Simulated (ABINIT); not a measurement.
# A GW chain in ABINIT: PbSe (Clausthalite), part 2 of 3

How does a plane-wave GW calculation on PbSe (Clausthalite) run from the first input to the gap?

ABINIT 10.8.3; PBE and many-body steps on it, plane waves. Known limits of the many-body steps: not at the basis limit; model gap, bands may invert with spin-orbit coupling; screening runs away on this mesh; no spin-orbit coupling; coarse k mesh.

So far. Step 2 (Ground state): The gap is direct, at (0.500, 0.000, 0.000).

### Step 3. Bands along the symmetry lines

Level of this step: DFT, PBE, plane waves, norm-conserving pseudopotentials (ABINIT).

Levels along a band path, at the cheap level, show where the edges lie and whether the meshes to come will hold them.

The input, run.abi:

```
acell 3*1.0 Angstrom
rprim 
  -0.000000000000 3.060650000000 3.060650000000
  3.060650000000 0.000000000000 3.060650000000
  3.060650000000 3.060650000000 -0.000000000000
ntypat 2
znucl 82 34
natom 2
typat 1 2
xred 
  0.000000000000 0.000000000000 0.000000000000
  0.500000000000 0.500000000000 0.500000000000
pp_dirpath "pseudos"
pseudos "Pb.upf, Se.upf"
ecut 48
iscf -2
irdden 1
kptopt 0
nkpt 50
kpt 
  0.00000000 0.00000000 0.00000000
  0.06250000 0.00000000 0.06250000
  0.12500000 0.00000000 0.12500000
  0.18750000 0.00000000 0.18750000
  0.25000000 0.00000000 0.25000000
  0.31250000 0.00000000 0.31250000
  0.37500000 0.00000000 0.37500000
  0.43750000 0.00000000 0.43750000
  0.50000000 0.00000000 0.50000000
  0.51562500 0.03125000 0.51562500
  0.53125000 0.06250000 0.53125000
  0.54687500 0.09375000 0.54687500
  0.56250000 0.12500000 0.56250000
  0.57812500 0.15625000 0.57812500
  0.59375000 0.18750000 0.59375000
  0.60937500 0.21875000 0.60937500
  0.62500000 0.25000000 0.62500000
  0.37500000 0.37500000 0.75000000
  0.32812500 0.32812500 0.65625000
  0.28125000 0.28125000 0.56250000
  0.23437500 0.23437500 0.46875000
  0.18750000 0.18750000 0.37500000
  0.14062500 0.14062500 0.28125000
  0.09375000 0.09375000 0.18750000
  0.04687500 0.04687500 0.09375000
  0.00000000 0.00000000 0.00000000
  0.06250000 0.06250000 0.06250000
  0.12500000 0.12500000 0.12500000
  0.18750000 0.18750000 0.18750000
  0.25000000 0.25000000 0.25000000
  0.31250000 0.31250000 0.31250000
  0.37500000 0.37500000 0.37500000
  0.43750000 0.43750000 0.43750000
  0.50000000 0.50000000 0.50000000
  0.50000000 0.46875000 0.53125000
  0.50000000 0.43750000 0.56250000
  0.50000000 0.40625000 0.59375000
  0.50000000 0.37500000 0.62500000
  0.50000000 0.34375000 0.65625000
  0.50000000 0.31250000 0.68750000
  0.50000000 0.28125000 0.71875000
  0.50000000 0.25000000 0.75000000
  0.50000000 0.21875000 0.71875000
  0.50000000 0.18750000 0.68750000
  0.50000000 0.15625000 0.65625000
  0.50000000 0.12500000 0.62500000
  0.50000000 0.09375000 0.59375000
  0.50000000 0.06250000 0.56250000
  0.50000000 0.03125000 0.53125000
  0.50000000 0.00000000 0.50000000
istwfk *1
nband 30
nbdbuf 2
tolwfr 1e-08
nstep 40
prtwf 0
prtvol 0
indata_prefix "in"
outdata_prefix "out"
tmpdata_prefix "tmp"
```

On the command line:

```console
$ OMP_NUM_THREADS=1 mpirun -n 8 abinit run.abi > log
```

Numbers of over 12 decimals in the logs are rounded to 6 here.

What it wrote:

```text
.Version 10.8.3 of ABINIT. v10.8.2 released Aug 2026.

 Symmetries : space group Fm -3 m (#225); Bravais cF (face-center cubic)
[... echo of the input left out ...]
== DATASET  1 ==================================================================
-   mpi_nproc: 8, omp_nthreads: 1 (-1 if OMP is not activated)

--- !DatasetInfo
iteration_state: {dtset: 1, }
dimensions: {natom: 2, nkpt: 50, mband: 30, nsppol: 1, nspinor: 1, nspden: 1, mpw: 6183, }
cutoff_energies: {ecut:  48.0, pawecutdg:  -1.0, }
electrons: {nelect:   4.60000000E+01, charge:   0.00000000E+00, occopt:   1.00000000E+00, tsmear:   1.00000000E-02, }

 Real(R)+Recip(G) space primitive vectors, cartesian coordinates (Bohr,Bohr^-1):
 R(1)=  0.0000000  5.7837903  5.7837903  G(1)= -0.0864485  0.0864485  0.0864485
 R(2)=  5.7837903  0.0000000  5.7837903  G(2)=  0.0864485 -0.0864485  0.0864485
 R(3)=  5.7837903  5.7837903  0.0000000  G(3)=  0.0864485  0.0864485 -0.0864485
 Unit cell volume ucvol=  3.8696136E+02 bohr^3
 Angles (23,13,12)=  6.00000000E+01  6.00000000E+01  6.00000000E+01 degrees

 getcut: wavevector=  0.0000  0.0000  0.0000  ngfft=  54  54  54
         ecut(hartree)=     48.000   => boxcut(ratio)=   2.11753

--- Pseudopotential description ------------------------------------------------
- Pb Generated using ONCVPSP code by D. R. Hamann
- 82.00000  22.00000  220131                  znucl, zion, pspdat
12 -101130 3 -1 1692                          pspcod,pspxc,lmax,lloc,mmax
     nproj     2     2     2     1
  pspatm : epsatm=   27.21822286
         --- l  ekb(1:nproj) -->
             0   15.655587    1.914583
             1    7.187683    1.168328
             2    3.424574    0.432546
             3    9.337611
 pspatm: atomic psp has been read  and splines computed

- Se Generated using ONCVPSP code by D. R. Hamann
- 34.00000  24.00000  171031                  znucl, zion, pspdat
12 -101130 2 -1 1214                          pspcod,pspxc,lmax,lloc,mmax
     nproj     2     2     2     0
  pspatm : epsatm=   25.39064422
         --- l  ekb(1:nproj) -->
[...]
pspatm: atomic psp has been read  and splines computed

--------------------------------------------------------------------------------

================================================================================
 prteigrs : about to open file out_EIG
 Non-SCF case, kpt    1 (  0.00000  0.00000  0.00000), residuals and eigenvalues=
  5.28E-09  2.94E-09  4.59E-09  7.13E-09  3.34E-09  3.19E-09  4.64E-09  8.17E-09
  1.59E-09  3.18E-09  3.20E-09  6.87E-09  5.31E-09  3.26E-09  2.69E-09  3.77E-09
  5.36E-09  6.29E-09  4.67E-09  9.21E-09  4.33E-09  4.77E-09  8.54E-09  4.72E-09
  4.73E-09  3.09E-09  7.56E-09  6.58E-09  4.01E-09  1.29E-04
 -7.3654E+00 -5.1410E+00 -5.1410E+00 -5.1410E+00 -4.8710E+00 -2.7281E+00
 -2.7281E+00 -2.7281E+00 -1.4721E+00 -1.4721E+00 -1.4720E+00 -1.4720E+00
[...]
Non-SCF case, kpt    2 (  0.06250  0.00000  0.06250), residuals and eigenvalues=
[...]
Non-SCF case, kpt    3 (  0.12500  0.00000  0.12500), residuals and eigenvalues=
[...]
Non-SCF case, kpt   49 (  0.50000  0.03125  0.53125), residuals and eigenvalues=
[...]
Non-SCF case, kpt   50 (  0.50000  0.00000  0.50000), residuals and eigenvalues=
[...]
--- !ResultsGS
iteration_state: {dtset: 1, }
comment   : Summary of ground state results
lattice_vectors:
- [ -0.0000000,   5.7837903,   5.7837903, ]
- [  5.7837903,   0.0000000,   5.7837903, ]
- [  5.7837903,   5.7837903,  -0.0000000, ]
lattice_lengths: [   8.17951,    8.17951,    8.17951, ]
lattice_angles: [ 60.000,  60.000,  60.000, ] # degrees, (23, 13, 12)
lattice_volume:   3.8696136E+02
convergence: {deltae:  0.000E+00, res2:  0.000E+00, residm:  9.961E-09, diffor:  0.000E+00, }
etotal    :  -5.48090736E+02
entropy   :   0.00000000E+00
fermie    :   2.64444545E-01
cartesian_stress_tensor: null
pressure_GPa: null
xred      :
- [  0.0000E+00,   0.0000E+00,   0.0000E+00, Pb]
- [  5.0000E-01,   5.0000E-01,   5.0000E-01, Se]
cartesian_forces: null
force_length_stats: {min: null, max: null, mean: null, }

 Integrated electronic density in atomic spheres:
 ------------------------------------------------
 Atom  Sphere_radius  Integrated_density
[...]
================================================================================

 ----iterations are completed or convergence reached----

 Mean square residual over all n,k,spin=   46.666E-10; max=  99.608E-10
 reduced coordinates (array xred) for    2 atoms
       0.000000000000      0.000000000000      0.000000000000
       0.500000000000      0.500000000000      0.500000000000

 cartesian coordinates (angstrom) at end:
    1      0.000000     0.000000     0.000000
    2      3.060650     3.060650     3.060650
 length scales=  1.889726125908  1.889726125908  1.889726125908 bohr
              =  1.000000000000  1.000000000000  1.000000000000 angstroms
 prteigrs : about to open file out_EIG
 Eigenvalues (hartree) for nkpt=  50  k points:
 kpt#   1, nband= 30, wtk=  1.00000, kpt=  0.0000  0.0000  0.0000 (reduced coord)
[...]
kpt#   2, nband= 30, wtk=  1.00000, kpt=  0.0625  0.0000  0.0625 (reduced coord)
[...]
kpt#   3, nband= 30, wtk=  1.00000, kpt=  0.1250  0.0000  0.1250 (reduced coord)
[...]
kpt#  49, nband= 30, wtk=  1.00000, kpt=  0.5000  0.0313  0.5313 (reduced coord)
[...]
0.46507    0.47188    0.48588    0.68379    0.69676    0.71159
 kpt#  50, nband= 30, wtk=  1.00000, kpt=  0.5000  0.0000  0.5000 (reduced coord)
[...]
-1.47209   -1.47209   -1.47202   -1.47201   -1.47201   -0.35896   -0.35508   -0.35358
  -0.35278   -0.35278   -0.18255   -0.00689    0.08147    0.14569    0.14569    0.40055
   0.47069    0.47069    0.48669    0.68144    0.69270    0.73170

== END DATASET(S) ==============================================================
================================================================================

 -outvars: echo values of variables after computation  --------
            nband          30
             nkpt          50
          spgroup         225
 [... the other variables as echoed above ...]

 Calculation completed.
```

The job ended after 54 s (8 MPI ranks of Intel Xeon Platinum 8259CL at 2.50GHz (Skylake/Cascade Lake), shared host; peak memory 0.77 GiB; 7.1 min of CPU time).

This step gave:

```yaml
gap: 0.2961 eV
k_of_the_valence_top: 0.5, 0.5, 0.5
k_of_the_conduction_bottom: 0.5, 0.5, 0.5
least_direct_gap: 0.2961 eV
```

The gap is 0.296 eV, as in the run before at this level.

The electronic bands at the labelled points (eV, zero at the top of the highest filled band):

```csv
point,band 20,band 21,band 22,band 23,band 24,band 25,band 26,band 27
Γ,-6.31,-1.88,-1.88,-1.88,4.71,4.71,4.71,6.53
halfway,-7.38,-2.60,-2.60,-1.63,2.40,4.56,4.76,4.76
X,-7.38,-4.98,-3.23,-3.23,3.70,5.61,5.61,6.05
halfway,-7.60,-4.87,-3.10,-2.99,3.86,5.10,5.33,5.88
U,-8.04,-4.57,-2.72,-2.39,3.40,4.02,5.44,5.84
jump to K,-8.04,-4.57,-2.72,-2.39,3.40,4.02,5.44,5.84
halfway,-7.80,-2.89,-1.38,-0.43,1.26,2.18,4.21,7.16
Γ,-6.31,-1.88,-1.88,-1.88,4.71,4.71,4.71,6.53
halfway,-7.57,-1.72,-1.72,-1.05,2.17,2.92,2.92,6.54
L,-8.80,-1.47,-1.47,0.00,0.30,1.70,1.70,8.55
halfway,-8.47,-3.25,-2.87,-0.82,1.40,3.43,4.11,7.63
W,-8.02,-4.23,-4.23,-0.79,1.89,4.95,4.95,7.74
halfway,-7.73,-4.77,-3.56,-2.24,3.83,4.12,5.72,6.14
X,-7.38,-4.98,-3.23,-3.23,3.70,5.61,5.61,6.05
```

The electronic bands as a text plot (rows in eV, shown from -8.0 to 6.3 only):

```
    6.0 | +          ++++ +                                  ++++
    5.4 |  ++     +++++++++                                ++   +
    4.8 |++++++++++    ++  +++       ++++              ++++++  +
    4.2 | +     +++      ++   ++++++++  +++           ++     ++
    3.6 |       ++ ++++++++        ++    +++         ++      + ++
    3.0 |                  +       ++      ++       ++
    2.4 |  ++ ++           +++  +++         +++     +       +
    1.8 |    +              ++++ ++          +++++++   +++++
    1.2 |                     +++              +     ++
    0.6 |                                       + +++
    0.0 |                                       *+**
   -0.6 |                     *****          ***    *******
   -1.1 |  ***              **  *  **      **              **
   -1.7 |**   **           ***** ********************
   -2.3 |  *****         ***     ****               **       **
   -2.9 |       ***********     *                    **        **
   -3.5 |                   ****                      **     ****
   -4.1 |         *        *                            *****
   -4.7 |          ********                                 *****
   -5.3 |
   -5.9 |
   -6.5 |****                        ******
   -7.1 |    ***     *           ****      *
   -7.7 |       ***** ****      *           *              ******
         Γ           X  U|K            Γ         L        W     X
```

### Step 4. Empty states on the mesh, 4×4×4 mesh, 254 bands

The sums over transitions need many empty states on a uniform mesh; this step solves for them.

The input, run.abi:

```
acell 3*1.0 Angstrom
rprim 
  -0.000000000000 3.060650000000 3.060650000000
  3.060650000000 0.000000000000 3.060650000000
  3.060650000000 3.060650000000 -0.000000000000
ntypat 2
znucl 82 34
natom 2
typat 1 2
xred 
  0.000000000000 0.000000000000 0.000000000000
  0.500000000000 0.500000000000 0.500000000000
pp_dirpath "pseudos"
pseudos "Pb.upf, Se.upf"
ecut 48
ngkpt 4 4 4
nshiftk 1
shiftk 0 0 0
kptopt 1
chksymbreak 0
iscf -2
irdden 1
istwfk *1
nband 254
nbdbuf 22
tolwfr 1e-09
nstep 60
prtvol 0
indata_prefix "in"
outdata_prefix "out"
tmpdata_prefix "tmp"
```

What it wrote:

```text
.Version 10.8.3 of ABINIT. v10.8.2 released Aug 2026.

 Symmetries : space group Fm -3 m (#225); Bravais cF (face-center cubic)
[... echo of the input left out ...]
== DATASET  1 ==================================================================
-   mpi_nproc: 8, omp_nthreads: 1 (-1 if OMP is not activated)

--- !DatasetInfo
iteration_state: {dtset: 1, }
dimensions: {natom: 2, nkpt: 8, mband: 254, nsppol: 1, nspinor: 1, nspden: 1, mpw: 6183, }
cutoff_energies: {ecut:  48.0, pawecutdg:  -1.0, }
electrons: {nelect:   4.60000000E+01, charge:   0.00000000E+00, occopt:   1.00000000E+00, tsmear:   1.00000000E-02, }

 Real(R)+Recip(G) space primitive vectors, cartesian coordinates (Bohr,Bohr^-1):
 R(1)=  0.0000000  5.7837903  5.7837903  G(1)= -0.0864485  0.0864485  0.0864485
 R(2)=  5.7837903  0.0000000  5.7837903  G(2)=  0.0864485 -0.0864485  0.0864485
 R(3)=  5.7837903  5.7837903  0.0000000  G(3)=  0.0864485  0.0864485 -0.0864485
 Unit cell volume ucvol=  3.8696136E+02 bohr^3
 Angles (23,13,12)=  6.00000000E+01  6.00000000E+01  6.00000000E+01 degrees

 getcut: wavevector=  0.0000  0.0000  0.0000  ngfft=  54  54  54
         ecut(hartree)=     48.000   => boxcut(ratio)=   2.11753

--- Pseudopotential description ------------------------------------------------
- Pb Generated using ONCVPSP code by D. R. Hamann
- 82.00000  22.00000  220131                  znucl, zion, pspdat
12 -101130 3 -1 1692                          pspcod,pspxc,lmax,lloc,mmax
     nproj     2     2     2     1
  pspatm : epsatm=   27.21822286
         --- l  ekb(1:nproj) -->
             0   15.655587    1.914583
             1    7.187683    1.168328
             2    3.424574    0.432546
             3    9.337611
 pspatm: atomic psp has been read  and splines computed

- Se Generated using ONCVPSP code by D. R. Hamann
- 34.00000  24.00000  171031                  znucl, zion, pspdat
12 -101130 2 -1 1214                          pspcod,pspxc,lmax,lloc,mmax
     nproj     2     2     2     0
  pspatm : epsatm=   25.39064422
         --- l  ekb(1:nproj) -->
[...]
pspatm: atomic psp has been read  and splines computed

--------------------------------------------------------------------------------

================================================================================
 prteigrs : about to open file out_EIG
 Non-SCF case, kpt    1 (  0.00000  0.00000  0.00000), residuals and eigenvalues=
  2.61E-10  5.69E-10  5.46E-10  7.12E-10  2.71E-10  1.56E-10  1.66E-10  2.87E-10
  4.81E-11  5.64E-11  5.09E-11  6.20E-11  6.41E-11  2.32E-10  2.91E-10  3.26E-10
  2.35E-10  4.46E-10  3.94E-10  7.56E-10  5.00E-10  4.31E-10  8.67E-10  5.58E-10
[...]
7.24E-05  1.18E-04  2.28E-04  1.06E-04  1.70E-04  8.07E-04
 -7.3654E+00 -5.1410E+00 -5.1410E+00 -5.1410E+00 -4.8710E+00 -2.7281E+00
 -2.7281E+00 -2.7281E+00 -1.4721E+00 -1.4721E+00 -1.4720E+00 -1.4720E+00
[...]
5.1810E+00  5.1820E+00  5.1830E+00  5.1842E+00  5.1857E+00  5.1869E+00
  5.1882E+00  5.1970E+00
 prteigrs : prtvol=0 or 1, do not print more k-points.

--- !ResultsGS
iteration_state: {dtset: 1, }
comment   : Summary of ground state results
lattice_vectors:
- [ -0.0000000,   5.7837903,   5.7837903, ]
- [  5.7837903,   0.0000000,   5.7837903, ]
- [  5.7837903,   5.7837903,  -0.0000000, ]
lattice_lengths: [   8.17951,    8.17951,    8.17951, ]
lattice_angles: [ 60.000,  60.000,  60.000, ] # degrees, (23, 13, 12)
lattice_volume:   3.8696136E+02
convergence: {deltae:  0.000E+00, res2:  0.000E+00, residm:  9.977E-10, diffor:  0.000E+00, }
etotal    :  -5.48090736E+02
entropy   :   0.00000000E+00
fermie    :   2.64444545E-01
cartesian_stress_tensor: null
pressure_GPa: null
xred      :
- [  0.0000E+00,   0.0000E+00,   0.0000E+00, Pb]
- [  5.0000E-01,   5.0000E-01,   5.0000E-01, Se]
cartesian_forces: null
force_length_stats: {min: null, max: null, mean: null, }

 Integrated electronic density in atomic spheres:
 ------------------------------------------------
 Atom  Sphere_radius  Integrated_density
[...]
================================================================================

 ----iterations are completed or convergence reached----

 Mean square residual over all n,k,spin=   39.053E-11; max=  99.769E-11
 reduced coordinates (array xred) for    2 atoms
       0.000000000000      0.000000000000      0.000000000000
       0.500000000000      0.500000000000      0.500000000000

 cartesian coordinates (angstrom) at end:
    1      0.000000     0.000000     0.000000
    2      3.060650     3.060650     3.060650
 length scales=  1.889726125908  1.889726125908  1.889726125908 bohr
              =  1.000000000000  1.000000000000  1.000000000000 angstroms
 prteigrs : about to open file out_EIG
 Eigenvalues (hartree) for nkpt=   8  k points:
 kpt#   1, nband=254, wtk=  0.01563, kpt=  0.0000  0.0000  0.0000 (reduced coord)
[...]
5.03528    5.09057    5.09057    5.09057    5.09698    5.09698    5.09698    5.15482
   5.15487    5.15496    5.17456    5.17541    5.18012    5.18025    5.18100    5.18204
   5.18304    5.18420    5.18567    5.18693    5.18819    5.19703
 prteigrs : prtvol=0 or 1, do not print more k-points.

== END DATASET(S) ==============================================================
================================================================================

 -outvars: echo values of variables after computation  --------
            nband         254
             nkpt           8
          spgroup         225
 [... the other variables as echoed above ...]

 Calculation completed.
```

The job ended after 2.6 min (8 MPI ranks; peak memory 1 GiB).

This step gave:

```yaml
gap: 0.2961 eV
k_of_the_valence_top: 0.5, 0, 0
k_of_the_conduction_bottom: 0.5, 0, 0
least_direct_gap: 0.2961 eV
k_points_computed: 8
lowest_point_of_the_top_converged_band_above_the_valence_top: 124.6499 eV
```

On this mesh the gap is 0.296 eV.

(Part 2 of 3 ends here.)

[Paths, hosts, dates, memory and timing lines, banners, echoed tables and standing remarks are left out of the program output.]

[Logs are printed without paths, hosts, clocks, repeated set-up lines and the standing remarks that a program may print on its own settings, such as how far it seeks lower states.]

[Runs of the session that timed out or met a known fault of the program may be left out.]

[Hosts, paths, dates, database ids (printed as entryN), source tags and the programs' standing remarks are cut or masked in the printed files.]

[G0W0 gaps are taken among the corrected bands and points alone; a level outside them can change the order at an edge.]

[Where the unnamed code stands beside ABINIT at settings called matched, ABINIT's density can come from a denser mesh and the files from another edition; pairs whose starting gaps differed by over 0.03 eV were left out, so agreement reads better than it is.]
